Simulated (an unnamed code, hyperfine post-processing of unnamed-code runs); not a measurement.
# A contact shift by hand: 31P in LiMnPO4

A spin-polarised calculation (DFT, PBEsol+U, plane-wave PAW, default files (PAW set soft_2), collinear spin, scalar-relativistic; the unnamed code) with all Mn moments parallel (S = 2.5 each) puts a spin density ρ↑ − ρ↓ of 0.3646 e/Å³, counted along the moments, at one P nucleus (4 Mn through links of 107° (1), 120° (1) and 141° (2)). Take g = 2, spin-only moments and Θ = 0 K (a pure Curie law); γ/2π of 31P is 17.2515 MHz/T.

**Task.** Find the contact field, the hyperfine constant and the contact shift at 320 K and 290 K, supposing that the crystal is a paramagnet with these local moments at both.

1. A spin density ρ_s carries a moment density μB ρ_s, and the contact field is B_c = (2μ₀/3) μB ρ_s. For 1 e/Å³ that is 7.769 T, so B_c = 2.833 T.

2. With H = A S·I summed over the ions, A = γB_c/(2πS) = 17.2515 × 2.833 / 2.5 = 19.5 MHz.

3. In a field B0 the paramagnet reaches only a fraction of saturation, M/M_sat = g μB (S + 1) B0 / [3 k_B (T − Θ)]. At 320 K this is 4.8979e-03 per tesla, or 4.60 % at 9.4 T.

4. The shift is that fraction of B_c over B0, so B0 drops out: δ = 2.833 × 4.8979e-03 × 10⁶ = 13900 ppm at 320 K.

5. At 290 K it scales by (320 − Θ)/(290 − Θ) = 1.103, to 15300 ppm.

6. The sign says that the spin at the nucleus is parallel to the Mn moments, as where half-filled orbitals delocalise onto the site. Over this level and the 2 others of the session's ladder with the same moment and an open gap (any hybrids aside), the field runs from 2.83 to 3.43 T. Orbital and pseudocontact parts are not included.

The run (unnamed code, SCF and fields at the nuclei, PBEsol+U, spin-polarised, LiMnPO4, 28 atoms, k-mesh 3×4×3, cutoff 420 eV) took 43 s on 4 threads of Intel Xeon Platinum 8488C (Sapphire Rapids), shared host.

[Hosts, paths, dates, database ids (printed as entryN), source tags and the programs' standing remarks are cut or masked in the printed files.]
